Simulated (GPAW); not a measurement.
**Se K-edge XANES of PdSeO3 (C2/m)**

Aim: the near-edge shape at the Se K edge of PdSeO3 (C2/m), and what the core hole does to it.

Method: X-ray absorption from dipole matrix elements to empty bands, plane-wave PAW LDA, in GPAW 26.7.0.

### Step 1. The structure

Symmetry: C2/m, No. 12, monoclinic system. The conventional cell has a = 6.950 Å, b = 7.033 Å, c = 7.047 Å, α = 90.00°, β = 118.27°, γ = 90.00°. Nearest to Pd lie 4 O at 2.01 to 2.02 Å. Nearest to Se lie 3 O at 1.69 to 1.80 Å. O has 1 Se at 1.69 Å and 1 Pd at 2.01 Å nearest. O has 1 Se at 1.80 Å and 2 Pd at 2.02 Å nearest. Farther neighbours and most contacts between anions are not listed.

As a file:

```cif
data_structure
_symmetry_space_group_name_H-M 'P 1'
_symmetry_Int_Tables_number 1
_cell_length_a 4.9438
_cell_length_b 4.9438
_cell_length_c 7.0467
_cell_angle_alpha 109.445
_cell_angle_beta 109.445
_cell_angle_gamma 90.674
_cell_volume 151.68
loop_
_atom_site_label
_atom_site_type_symbol
_atom_site_fract_x
_atom_site_fract_y
_atom_site_fract_z
_atom_site_occupancy
Pd1 Pd 0.00000 0.50000 0.00000 1
Pd2 Pd 0.50000 0.00000 0.00000 1
Se3 Se 0.66597 0.66597 0.35288 1
Se4 Se 0.33403 0.33403 0.64712 1
O5 O 0.42956 0.04104 0.71354 1
O6 O 0.60901 0.60901 0.86548 1
O7 O 0.04104 0.42956 0.71354 1
O8 O 0.39099 0.39099 0.13452 1
O9 O 0.57044 0.95896 0.28646 1
O10 O 0.95896 0.57044 0.28646 1
```

### Step 2. Ground state of the crystal

A plain self-consistent run shows whether there is a gap, which decides the set-up of the core-hole run.

scf.py

```python
import numpy as np
from ase import Atoms
from ase.parallel import parprint, paropen
from gpaw import GPAW, PW, FermiDirac, Mixer, MixerDif, setup_paths
from gpaw.test import gen
setup_paths.insert(0, '.')
gen('Se', name='nch1s', xcname='LDA', corehole=(1, 0, 0), write_xml=True)
from gpaw.mpi import world
world.barrier()

atoms = Atoms('Pd2Se2O6',
    cell=[[3.47519524, -3.51633751, 0],
     [3.47519524, 3.51633751, 0],
     [-3.33719721, 0, 6.20642663]],
    scaled_positions=[[0, 0.5, 0],
     [0.5, 0, 0],
     [0.66597437, 0.66597437, 0.35287902],
     [0.33402563, 0.33402563, 0.64712098],
     [0.42956469, 0.04104452, 0.71353879],
     [0.60900899, 0.60900899, 0.86548311],
     [0.04104452, 0.42956469, 0.71353879],
     [0.39099101, 0.39099101, 0.13451689],
     [0.57043531, 0.95895548, 0.28646121],
     [0.95895548, 0.57043531, 0.28646121]],
    pbc=True)
atoms.calc = calc = GPAW(legacy_gpaw=True, mode=PW(500, force_complex_dtype=True), xc='LDA', setups={2: 'nch1s'},
    kpts={'size': (5, 5, 4), 'gamma': True}, occupations=FermiDirac(0.05),
    charge=0, mixer=Mixer(0.1, 5, 50), maxiter=150,
    convergence={'density': 0.0001, 'eigenstates': 1e-6}, txt='scf.txt')
energy = atoms.get_potential_energy() + calc.get_reference_energy()
ef = calc.get_fermi_level()
out = dict(energy=energy, fermi=ef, forces=atoms.get_forces().tolist())
parprint(f'all-electron energy {energy:.4f} eV, Fermi level {ef:.4f} eV')
ev = np.array([[calc.get_eigenvalues(k, s) for k in range(len(calc.get_ibz_k_points()))] for s in range(calc.get_number_of_spins())])
out['homo'], out['lumo'], out['counts'] = ev[ev < ef].max(), ev[ev > ef].min(), sorted(set((ev < ef).sum((0, 2)).tolist()))
out['filled'] = (ev[:, 0] < ef).sum(1).tolist()
import json
with paropen('out.json', 'w') as f:
    json.dump(out, f)
```

On the command line:

```bash
$ OMP_NUM_THREADS=1 mpirun -n 4 gpaw python scf.py
```

Numbers of over 12 decimals in the logs are rounded to 6 here.

Output:

```text
Input parameters:
  convergence: {density: 0.0001,
                eigenstates: 1e-06}
  kpts: {gamma: True,
         size: (5, 5, 4)}
  maxiter: 150
  mixer: {backend: pulay,
          beta: 0.1,
          method: separate,
          nmaxold: 5,
          weight: 50}
  mode: {ecut: 500.0,
         force_complex_dtype: True,
         name: pw}
  occupations: {fixmagmom: False,
                name: fermi-dirac,
                width: 0.05}
  setups: {2: nch1s}

Initialize ...

[... PAW data sets ...]

Reference energy: -418397.951880  # eV

Spin-paired calculation

[... convergence settings ...]
Symmetries present (total): 2
  [... symmetry matrices ...]

100 k-points: 5 x 5 x 4 Monkhorst-Pack grid + [0.000000,0.000000,1/8]
33 k-points in the irreducible part of the Brillouin zone
       k-points in crystal coordinates                weights
   0:     0.00000000    0.00000000    0.00000000          1/100
   1:     0.00000000    0.00000000    0.25000000          2/100
   2:     0.00000000    0.00000000    0.50000000          1/100
   3:     0.20000000   -0.20000000    0.00000000          2/100
   4:     0.20000000   -0.20000000    0.25000000          4/100
   5:     0.20000000   -0.20000000    0.50000000          2/100
   6:     0.20000000    0.00000000   -0.25000000          4/100
   7:     0.20000000    0.00000000    0.00000000          4/100
   8:     0.20000000    0.00000000    0.25000000          4/100
   9:     0.20000000    0.00000000    0.50000000          4/100
          ...
  32:     0.40000000    0.40000000    0.50000000          2/100

Wave functions: Plane wave expansion
  Cutoff energy: 500.000 eV
  Number of coefficients (min, max): 3819, 3872
  Pulay-stress correction: 0.000000 eV/Ang^3 (de/decut=0.000000)
  Using FFTW library
  Wavefunction extrapolation:
    Improved wavefunction reuse through dual PAW basis

Occupation numbers: Fermi-Dirac:
  width: 0.0500  # eV

Eigensolver
   Davidson(niter=2)

Densities:
  Coarse grid: 27*27*40 grid
  Fine grid: 54*54*80 grid
  Total Charge: 0.000000

Density mixing:
  Method: separate
  Backend: pulay
  Linear mixing parameter: 0.1
  old densities: 5
  Width of damping distribution: 1.1
  Damping of long wavelength oscillations: 50

[... Hamiltonian set-up ...]
Number of atoms: 10
Number of atomic orbitals: 56
Number of bands in calculation: 52
Number of valence electrons: 80
Bands to converge: occupied

... initialized

Initializing position-dependent things.

Density initialized from atomic densities
Creating initial wave functions:
  52 bands from LCAO basis set

         O   O

       O   Se

                  Se  O

                Od  O

             Pd

Atomic positions and initial magnetic moments

Positions:
   0 Pd     1.737598    1.758169    0.000000    ( 0.0000,  0.0000,  0.0000)
   1 Pd     1.737598   -1.758169    0.000000    ( 0.0000,  0.0000,  0.0000)
   2 Se     3.451155    0.000000    2.190118    ( 0.0000,  0.0000,  0.0000)
   3 Se     0.162038   -0.000000    4.016309    ( 0.0000,  0.0000,  0.0000)
   4 O     -0.745761   -1.366168    4.428526    ( 0.0000,  0.0000,  0.0000)
   5 O      1.344562   -0.000000    5.371557    ( 0.0000,  0.0000,  0.0000)
   6 O     -0.745761    1.366168    4.428526    ( 0.0000,  0.0000,  0.0000)
   7 O      2.268631   -0.000000    0.834869    ( 0.0000,  0.0000,  0.0000)
   8 O      4.358954    1.366168    1.777900    ( 0.0000,  0.0000,  0.0000)
   9 O      4.358954   -1.366168    1.777900    ( 0.0000,  0.0000,  0.0000)

Unit cell:
           periodic     x           y           z      points  spacing
  1. axis:    yes    3.475195   -3.516338    0.000000    27     0.1710
  2. axis:    yes    3.475195    3.516338    0.000000    27     0.1710
  3. axis:    yes   -3.337197    0.000000    6.206427    40     0.1552

  Lengths:   4.943846   4.943846   7.046745
  Angles:  109.444600 109.444600  90.674316

Effective grid spacing dv^(1/3) = 0.1733

iter:   1   -72.111636
iter:   2   -63.811085   -0.86  -0.96
iter:   3   -58.331726   -0.52  -1.09
iter:   4   -57.960187   -1.94  -1.41
iter:   5   -57.750716   -2.24  -1.55
iter:   6   -57.677134   -2.02  -1.91
iter:   7   -57.634123   -2.77  -2.25
iter:   8   -57.633775   -3.53  -2.58
iter:   9   -57.631766c  -3.74  -2.67
iter:  10   -57.632080c  -4.08  -2.97
iter:  11   -57.631657c  -4.78  -3.16
iter:  12   -57.631630c  -5.52  -3.33
iter:  13   -57.631617c  -5.83  -3.44
iter:  14   -57.631604c  -5.96  -3.68
iter:  15   -57.631604c  -6.52c -3.76
iter:  16   -57.631599c  -6.70c -4.02c

Converged after 16 iterations.

Dipole moment: (-0.000000, -0.000000, -0.000000) |e|*Ang

Energy contributions relative to reference atoms: (reference = -418397.951880)

Kinetic:        +30.170862
Potential:      -35.613480
External:        +0.000000
XC:             -51.879064
Entropy (-ST):   -0.000154
Local:           -0.309840
SIC:             +0.000000
--------------------------
Free energy:    -57.631676
Extrapolated:   -57.631599

Showing only first 2 kpts
 Kpt  Band  Eigenvalues  Occupancy
  0    38      3.27039    2.00000
  0    39      3.69638    1.99682
  0    40      4.28113    0.01040
  0    41      5.63427    0.00000

  1    38      3.32109    2.00000
  1    39      3.67629    1.99787
  1    40      4.33847    0.00332
  1    41      5.75218    0.00000

Fermi level: 4.01845

Gap: 0.585 eV
Transition (v -> c):
  (s=0, k=0, n=39, [0.00, 0.00, 0.00]) -> (s=0, k=0, n=40, [0.00, 0.00, 0.00])
No difference between direct/indirect transitions

Forces in eV/Ang:
  0 Pd   -0.00000   -0.00000   -0.00000
  1 Pd   -0.00000    0.00000   -0.00000
  2 Se    0.04675    0.00000    0.01805
  3 Se   -0.04675    0.00000   -0.01805
  4 O    -0.19645   -0.21086    0.38726
  5 O     0.33134    0.00000    0.41123
  6 O    -0.19645    0.21086    0.38726
  7 O    -0.33134    0.00000   -0.41123
  8 O     0.19645    0.21086   -0.38726
  9 O     0.19645   -0.21086   -0.38726
Scalar-relativistic atomic LDA calculation for Se (Selenium, Z=34)
Core hole in 1s state (1s occupation: 2.0)
600 radial gridpoints.
|------------------------------------------------|
|------------------------------------------------|
[... the atom generator's iteration count ...]

Energy contributions:
-------------------------
Kinetic:    +2473.673807
XC:           -84.568572
Potential:  -4815.191637
-------------------------
Total:      -2426.086403

state      eigenvalue         ekin         rmax
-----------------------------------------------
1s^2.0 :  -458.454063   585.610500        0.029
2s^2.0 :   -58.944272   113.958427        0.165
2p^6.0 :   -51.926385   111.024402        0.132
3s^2.0 :    -7.811225    26.858720        0.503
3p^6.0 :    -5.612216    24.321149        0.500
3d^10.0:    -1.962010    19.216000        0.451
4s^2.0 :    -0.642093     3.714776        1.502
4p^4.0 :    -0.244602     2.288913        1.798
-----------------------------------------------
(units: Bohr and Hartree)

Generating PAW setup
Kinetic energy of the core from tauc = 2487.595922257975
Cutoffs:
rc(s)=1.600
rc(p)=1.900
rc(d)=1.600
rc(vbar)=1.440
rc(comp)=1.600
rc(nct)=1.900

Kinetic energy of the core states: 2457.088603
Charge: 0.0
Core electrons: 28.0
Valence electrons: 6.0
Pseudo-core charge: 1.089569
Shape function alpha=3.906
Pseudo-electron charge 7.390631
state    eigenvalue         norm
--------------------------------
4s(2) :    -0.642093     1.095786
*s    :     0.357907
4p(4) :    -0.244602     1.027373
*p    :     0.755398
*d    :     0.000000
--------------------------------

Diagonalizing with gridspacing h=0.050

state   all-electron     PAW
-------------------------------
4s:      -0.642093    -0.642657
4p:      -0.244602    -0.244988
*d:                    0.040490
*f:                    0.073581
-------------------------------
all-electron energy -418455.5835 eV, Fermi level 4.0185 eV
```

Run time: 60 s. Hardware: 4 MPI ranks of AMD EPYC 7R43, shared host; peak memory 0.27 GiB; 4 min of CPU time.

The mesh shows a gap of 0.58 eV, so the hole is first treated in a charged cell, without the excited electron.

### Step 3. Spectrum without a core hole, Se atom 3

This cheap baseline ignores the attraction of the hole: it shows the absorber's empty states as they are in the ground state. The data set with a hole of occupation 0 only carries the core orbital.

The absorber has 2 O at 1.69 Å and 1 O at 1.80 Å (distorted pyramidal, site symmetry m).

xas.py

```python
import numpy as np
from ase import Atoms
from ase.parallel import parprint, paropen
from gpaw import GPAW, PW, FermiDirac, Mixer, MixerDif, setup_paths
from gpaw.test import gen
setup_paths.insert(0, '.')
gen('Se', name='nch1s', xcname='LDA', corehole=(1, 0, 0), write_xml=True)
from gpaw.mpi import world
world.barrier()

atoms = Atoms('Pd2Se2O6',
    cell=[[3.47519524, -3.51633751, 0],
     [3.47519524, 3.51633751, 0],
     [-3.33719721, 0, 6.20642663]],
    scaled_positions=[[0, 0.5, 0],
     [0.5, 0, 0],
     [0.66597437, 0.66597437, 0.35287902],
     [0.33402563, 0.33402563, 0.64712098],
     [0.42956469, 0.04104452, 0.71353879],
     [0.60900899, 0.60900899, 0.86548311],
     [0.04104452, 0.42956469, 0.71353879],
     [0.39099101, 0.39099101, 0.13451689],
     [0.57043531, 0.95895548, 0.28646121],
     [0.95895548, 0.57043531, 0.28646121]],
    pbc=True)
atoms.calc = calc = GPAW(legacy_gpaw=True, mode=PW(500, force_complex_dtype=True), xc='LDA', setups={2: 'nch1s'},
    kpts={'size': (5, 5, 4), 'gamma': True}, occupations=FermiDirac(0.02),
    charge=0, mixer=Mixer(0.1, 5, 50), maxiter=150,
    convergence={'density': 0.0001, 'eigenstates': 1e-6}, txt='scf.txt')
energy = atoms.get_potential_energy() + calc.get_reference_energy()
ef = calc.get_fermi_level()
out = dict(energy=energy, fermi=ef, forces=atoms.get_forces().tolist())
parprint(f'all-electron energy {energy:.4f} eV, Fermi level {ef:.4f} eV')
ev = np.array([[calc.get_eigenvalues(k, s) for k in range(len(calc.get_ibz_k_points()))] for s in range(calc.get_number_of_spins())])
out['homo'], out['lumo'], out['counts'] = ev[ev < ef].max(), ev[ev > ef].min(), sorted(set((ev < ef).sum((0, 2)).tolist()))
out['filled'] = (ev[:, 0] < ef).sum(1).tolist()

from ase.units import Ha
from gpaw.xas import dipole_matrix_elements
nb = int(calc.get_number_of_electrons() / 2) + 103
top, nb = nb, nb + 8 + nb // 12
nscf = calc.fixed_density(kpts={'size': (4, 4, 3), 'gamma': True}, nbands=nb,
    convergence={'bands': top, 'eigenstates': 5e-3}, maxiter=60, txt='nscf.txt')
cell = atoms.cell.array
ops = [cell.T @ U.T @ np.linalg.inv(cell.T) for U in nscf.wfs.kd.symmetry.op_scc]
filled = [40]  # bands filled in the ground state, by spin
E = np.arange(-25, 34, 0.1)
fwhm = np.interp(E, [4, 25], [2.33, 3.5])
Y, X, zero, highest = 0, 0, 1e9, 1e9
for spin in range(nscf.get_number_of_spins()):
    wfs = nscf.wfs
    mine = wfs.bd.get_slice()  # this rank's bands
    A = dipole_matrix_elements(wfs.setups[2])
    eps = np.zeros((wfs.kd.nibzkpts, nb))
    d = np.zeros((3, A.shape[1], wfs.kd.nibzkpts, nb), complex)
    for kpt in wfs.kpt_u:
        if kpt.s == spin and 2 in kpt.P_ani:
            eps[kpt.k, mine] = kpt.eps_n * Ha
            d[:, :, kpt.k, mine] = (kpt.weight * wfs.nspins / 2) ** 0.5 * np.inner(A, kpt.P_ani[2])
    world.sum(eps)
    world.sum(d)
    T = np.einsum('amkn,bmkn->abkn', d, d.conj()).real
    T = sum(np.einsum('ai,ijkn,bj->abkn', R, T, R) for R in ops) / len(ops)
    empty = np.ones_like(eps, bool) & (np.arange(nb) >= filled[spin])
    zero, highest = min(zero, eps[empty].min()), min(highest, eps[:, top - 1].min())
    lines = [(eps, T, empty)] if spin == 0 else lines + [(eps, T, empty)]
for eps, T, empty in lines:
    f = np.einsum('aakn->akn', T).reshape(3, -1)
    x = eps.ravel() - zero
    w = np.interp(x, E, fwhm) / 2.35482
    g = np.exp(-0.5 * ((E[:, None] - x) / w) ** 2) / (w * (2 * np.pi) ** 0.5)
    Y = Y + (f * empty.ravel()) @ g.T
    X = X + (f * ~empty.ravel()) @ g.T
out.update(E=E.round(2).tolist(), xas=Y.tolist(), xes=X.tolist(), zero=zero, valid=highest - zero, nk=len(eps), nb=nb)
for i in range(0, len(E), 10):
    parprint(f'{E[i]:7.2f}', *(f'{v:10.3e}' for v in Y[:, i]))
import json
with paropen('out.json', 'w') as f:
    json.dump(out, f)
```

On the command line:

```bash
$ OMP_NUM_THREADS=1 mpirun -n 4 gpaw python xas.py
```

Output:

```text
Input parameters:
  convergence: {density: 0.0001,
                eigenstates: 1e-06}
  kpts: {gamma: True,
         size: (5, 5, 4)}
  maxiter: 150
  mixer: {backend: pulay,
          beta: 0.1,
          method: separate,
          nmaxold: 5,
          weight: 50}
  mode: {ecut: 500.0,
         force_complex_dtype: True,
         name: pw}
  occupations: {fixmagmom: False,
                name: fermi-dirac,
[...]
*p    :     0.755398
*d    :     0.000000
--------------------------------

Diagonalizing with gridspacing h=0.050

state   all-electron     PAW
-------------------------------
4s:      -0.642093    -0.642657
4p:      -0.244602    -0.244988
*d:                    0.040490
*f:                    0.073581
-------------------------------
all-electron energy -418455.5835 eV, Fermi level 3.9961 eV
[...]
32.00  8.583e-08  5.751e-08  7.974e-08
  33.00  8.275e-08  5.671e-08  8.731e-08
[key lines of the parts left out:]
Converged after 16 iterations.
Dipole moment: (-0.000000, -0.000000, -0.000000) |e|*Ang
Free energy:    -57.631657
Fermi level: 3.99612
```

It took 84 s on 4 MPI ranks; peak memory 0.38 GiB; 5.6 min of CPU time.

The Se K spectrum, Se atom 3, no core hole (energy from the lowest empty level; intensity scaled to a mean of 1 over the first 20 eV; polarised curves are means over the symmetry-equivalent atoms):

| E (eV) | isotropic | ε ∥ x | ε ∥ y | ε ∥ z |
| --- | --- | --- | --- | --- |
| -2.00 | 0.01 | 0.01 | 0.01 | 0.01 |
| -1.25 | 0.04 | 0.06 | 0.04 | 0.04 |
| -0.50 | 0.14 | 0.17 | 0.13 | 0.12 |
| 0.25 | 0.29 | 0.34 | 0.27 | 0.25 |
| 1.00 | 0.49 | 0.65 | 0.38 | 0.45 |
| 1.75 | 0.92 | 1.35 | 0.54 | 0.87 |
| 2.50 | 1.66 | 2.30 | 1.13 | 1.55 |
| 3.25 | 2.41 | 2.78 | 2.26 | 2.20 |
| 4.00 | 2.74 | 2.53 | 3.21 | 2.47 |
| 4.75 | 2.39 | 1.89 | 3.02 | 2.25 |
| 5.50 | 1.58 | 1.16 | 1.91 | 1.65 |
| 6.25 | 0.84 | 0.60 | 0.90 | 1.03 |
| 7.00 | 0.49 | 0.36 | 0.43 | 0.67 |
| 7.75 | 0.43 | 0.41 | 0.31 | 0.59 |
| 8.50 | 0.54 | 0.65 | 0.32 | 0.65 |
| 9.25 | 0.73 | 0.98 | 0.46 | 0.75 |
| 10.00 | 0.92 | 1.23 | 0.73 | 0.81 |
| 10.75 | 1.05 | 1.28 | 1.08 | 0.78 |
| 11.50 | 1.10 | 1.18 | 1.39 | 0.73 |
| 12.25 | 1.08 | 1.05 | 1.50 | 0.68 |
| 13.00 | 0.99 | 0.93 | 1.40 | 0.64 |
| 13.75 | 0.86 | 0.80 | 1.19 | 0.59 |
| 14.50 | 0.73 | 0.65 | 0.98 | 0.55 |
| 15.25 | 0.64 | 0.54 | 0.84 | 0.53 |
| 16.00 | 0.60 | 0.48 | 0.77 | 0.54 |
| 16.75 | 0.60 | 0.47 | 0.75 | 0.57 |
| 17.50 | 0.61 | 0.48 | 0.73 | 0.61 |
| 18.25 | 0.63 | 0.53 | 0.73 | 0.64 |
| 19.00 | 0.68 | 0.60 | 0.75 | 0.67 |
| 19.75 | 0.72 | 0.68 | 0.78 | 0.70 |
| 20.50 | 0.74 | 0.72 | 0.79 | 0.71 |
| 21.25 | 0.73 | 0.73 | 0.77 | 0.68 |
| 22.00 | 0.70 | 0.72 | 0.76 | 0.62 |
| 22.75 | 0.67 | 0.70 | 0.75 | 0.55 |
| 23.50 | 0.63 | 0.69 | 0.73 | 0.48 |
| 24.25 | 0.59 | 0.66 | 0.70 | 0.43 |
| 25.00 | 0.55 | 0.61 | 0.65 | 0.40 |
| 25.75 | 0.52 | 0.55 | 0.61 | 0.40 |
| 26.50 | 0.50 | 0.51 | 0.58 | 0.41 |
| 27.25 | 0.49 | 0.48 | 0.57 | 0.43 |
| 28.00 | 0.49 | 0.48 | 0.55 | 0.45 |
| 28.75 | 0.50 | 0.49 | 0.53 | 0.47 |
| 29.50 | 0.50 | 0.52 | 0.49 | 0.49 |
| 30.25 | 0.50 | 0.55 | 0.45 | 0.51 |
| 31.00 | 0.51 | 0.58 | 0.42 | 0.52 |
| 31.75 | 0.51 | 0.59 | 0.40 | 0.54 |

Main maxima below 30 eV (height): 4.0 eV (2.74), 11.6 eV (1.10) and 20.6 eV (0.74). A K edge sees empty p states on the absorber.

The same matrix elements for filled bands give the Se K emission of Se atom 3 (ground-state approximation; energy from the lowest empty level, largest value 1):

| E (eV) | emission |
| --- | --- |
| -24.00 | 0.00 |
| -23.25 | 0.02 |
| -22.50 | 0.03 |
| -21.75 | 0.05 |
| -21.00 | 0.09 |
| -20.25 | 0.16 |
| -19.50 | 0.22 |
| -18.75 | 0.17 |
| -18.00 | 0.07 |
| -17.25 | 0.02 |
| -16.50 | 0.00 |
| -15.75 | 0.00 |
| -15.00 | 0.00 |
| -14.25 | 0.00 |
| -13.50 | 0.01 |
| -12.75 | 0.01 |
| -12.00 | 0.01 |
| -11.25 | 0.01 |
| -10.50 | 0.04 |
| -9.75 | 0.18 |
| -9.00 | 0.50 |
| -8.25 | 0.87 |
| -7.50 | 1.00 |
| -6.75 | 0.85 |
| -6.00 | 0.62 |
| -5.25 | 0.46 |
| -4.50 | 0.39 |
| -3.75 | 0.38 |
| -3.00 | 0.34 |
| -2.25 | 0.28 |
| -1.50 | 0.20 |
| -0.75 | 0.11 |
| 0.00 | 0.04 |
| 0.75 | 0.01 |
| 1.50 | 0.00 |
| 2.25 | 0.00 |
| 3.00 | 0.00 |

Emission maxima: -19.4 eV (0.22) and -7.6 eV (1.00).

### Step 4. Cell without a hole, the energy reference

The photon energy needs a difference of total energies, so the cell and mesh of the coming hole run are first run without a hole.

Edit scf.py of step 2 so:

```diff
@@ -26,3 +26,3 @@
 atoms.calc = calc = GPAW(legacy_gpaw=True, mode=PW(500, force_complex_dtype=True), xc='LDA', setups={2: 'nch1s'},
-    kpts={'size': (5, 5, 4), 'gamma': True}, occupations=FermiDirac(0.05),
+    kpts={'size': (4, 4, 3), 'gamma': True}, occupations=FermiDirac(0.02),
     charge=0, mixer=Mixer(0.1, 5, 50), maxiter=150,
```

On the command line:

```bash
$ OMP_NUM_THREADS=1 mpirun -n 4 gpaw python scf.py
```

Output:

```text
Input parameters:
  convergence: {density: 0.0001,
                eigenstates: 1e-06}
  kpts: {gamma: True,
         size: (4, 4, 3)}
  maxiter: 150
  mixer: {backend: pulay,
          beta: 0.1,
          method: separate,
          nmaxold: 5,
          weight: 50}
  mode: {ecut: 500.0,
         force_complex_dtype: True,
         name: pw}
  occupations: {fixmagmom: False,
                name: fermi-dirac,
[...]
4s(2) :    -0.642093     1.095786
*s    :     0.357907
4p(4) :    -0.244602     1.027373
*p    :     0.755398
*d    :     0.000000
--------------------------------

Diagonalizing with gridspacing h=0.050

state   all-electron     PAW
-------------------------------
4s:      -0.642093    -0.642657
4p:      -0.244602    -0.244988
*d:                    0.040490
*f:                    0.073581
-------------------------------
all-electron energy -418455.5812 eV, Fermi level 3.9954 eV
[key lines of the parts left out:]
Converged after 16 iterations.
Dipole moment: (-0.000000, -0.000000, -0.000000) |e|*Ang
Free energy:    -57.629306
Fermi level: 3.99536
```

Run time: 29 s. Hardware: 4 MPI ranks; peak memory 0.25 GiB.

Reference energy: -418455.581 eV with the cores included.

(Continued in part 2 of 3.)

[Banner, clock and machine lines of the logs are left out without a mark of their own.]

[Logs are printed without paths, hosts, clocks, repeated set-up lines and the standing remarks that a program may print on its own settings, such as how far it seeks lower states.]

[Hosts, paths, dates, database ids (printed as entryN), source tags and the programs' standing remarks are cut or masked in the printed files.]

[Lists of maxima count a maximum above −3 eV only where it reaches 4 % of the highest in the window and stands out from its surroundings by 2 % of it (1.5 % where it reaches 55 %); shoulders and weaker maxima are passed over, and of the rest the first, up to two pre-edge ones and the few strongest are named.]
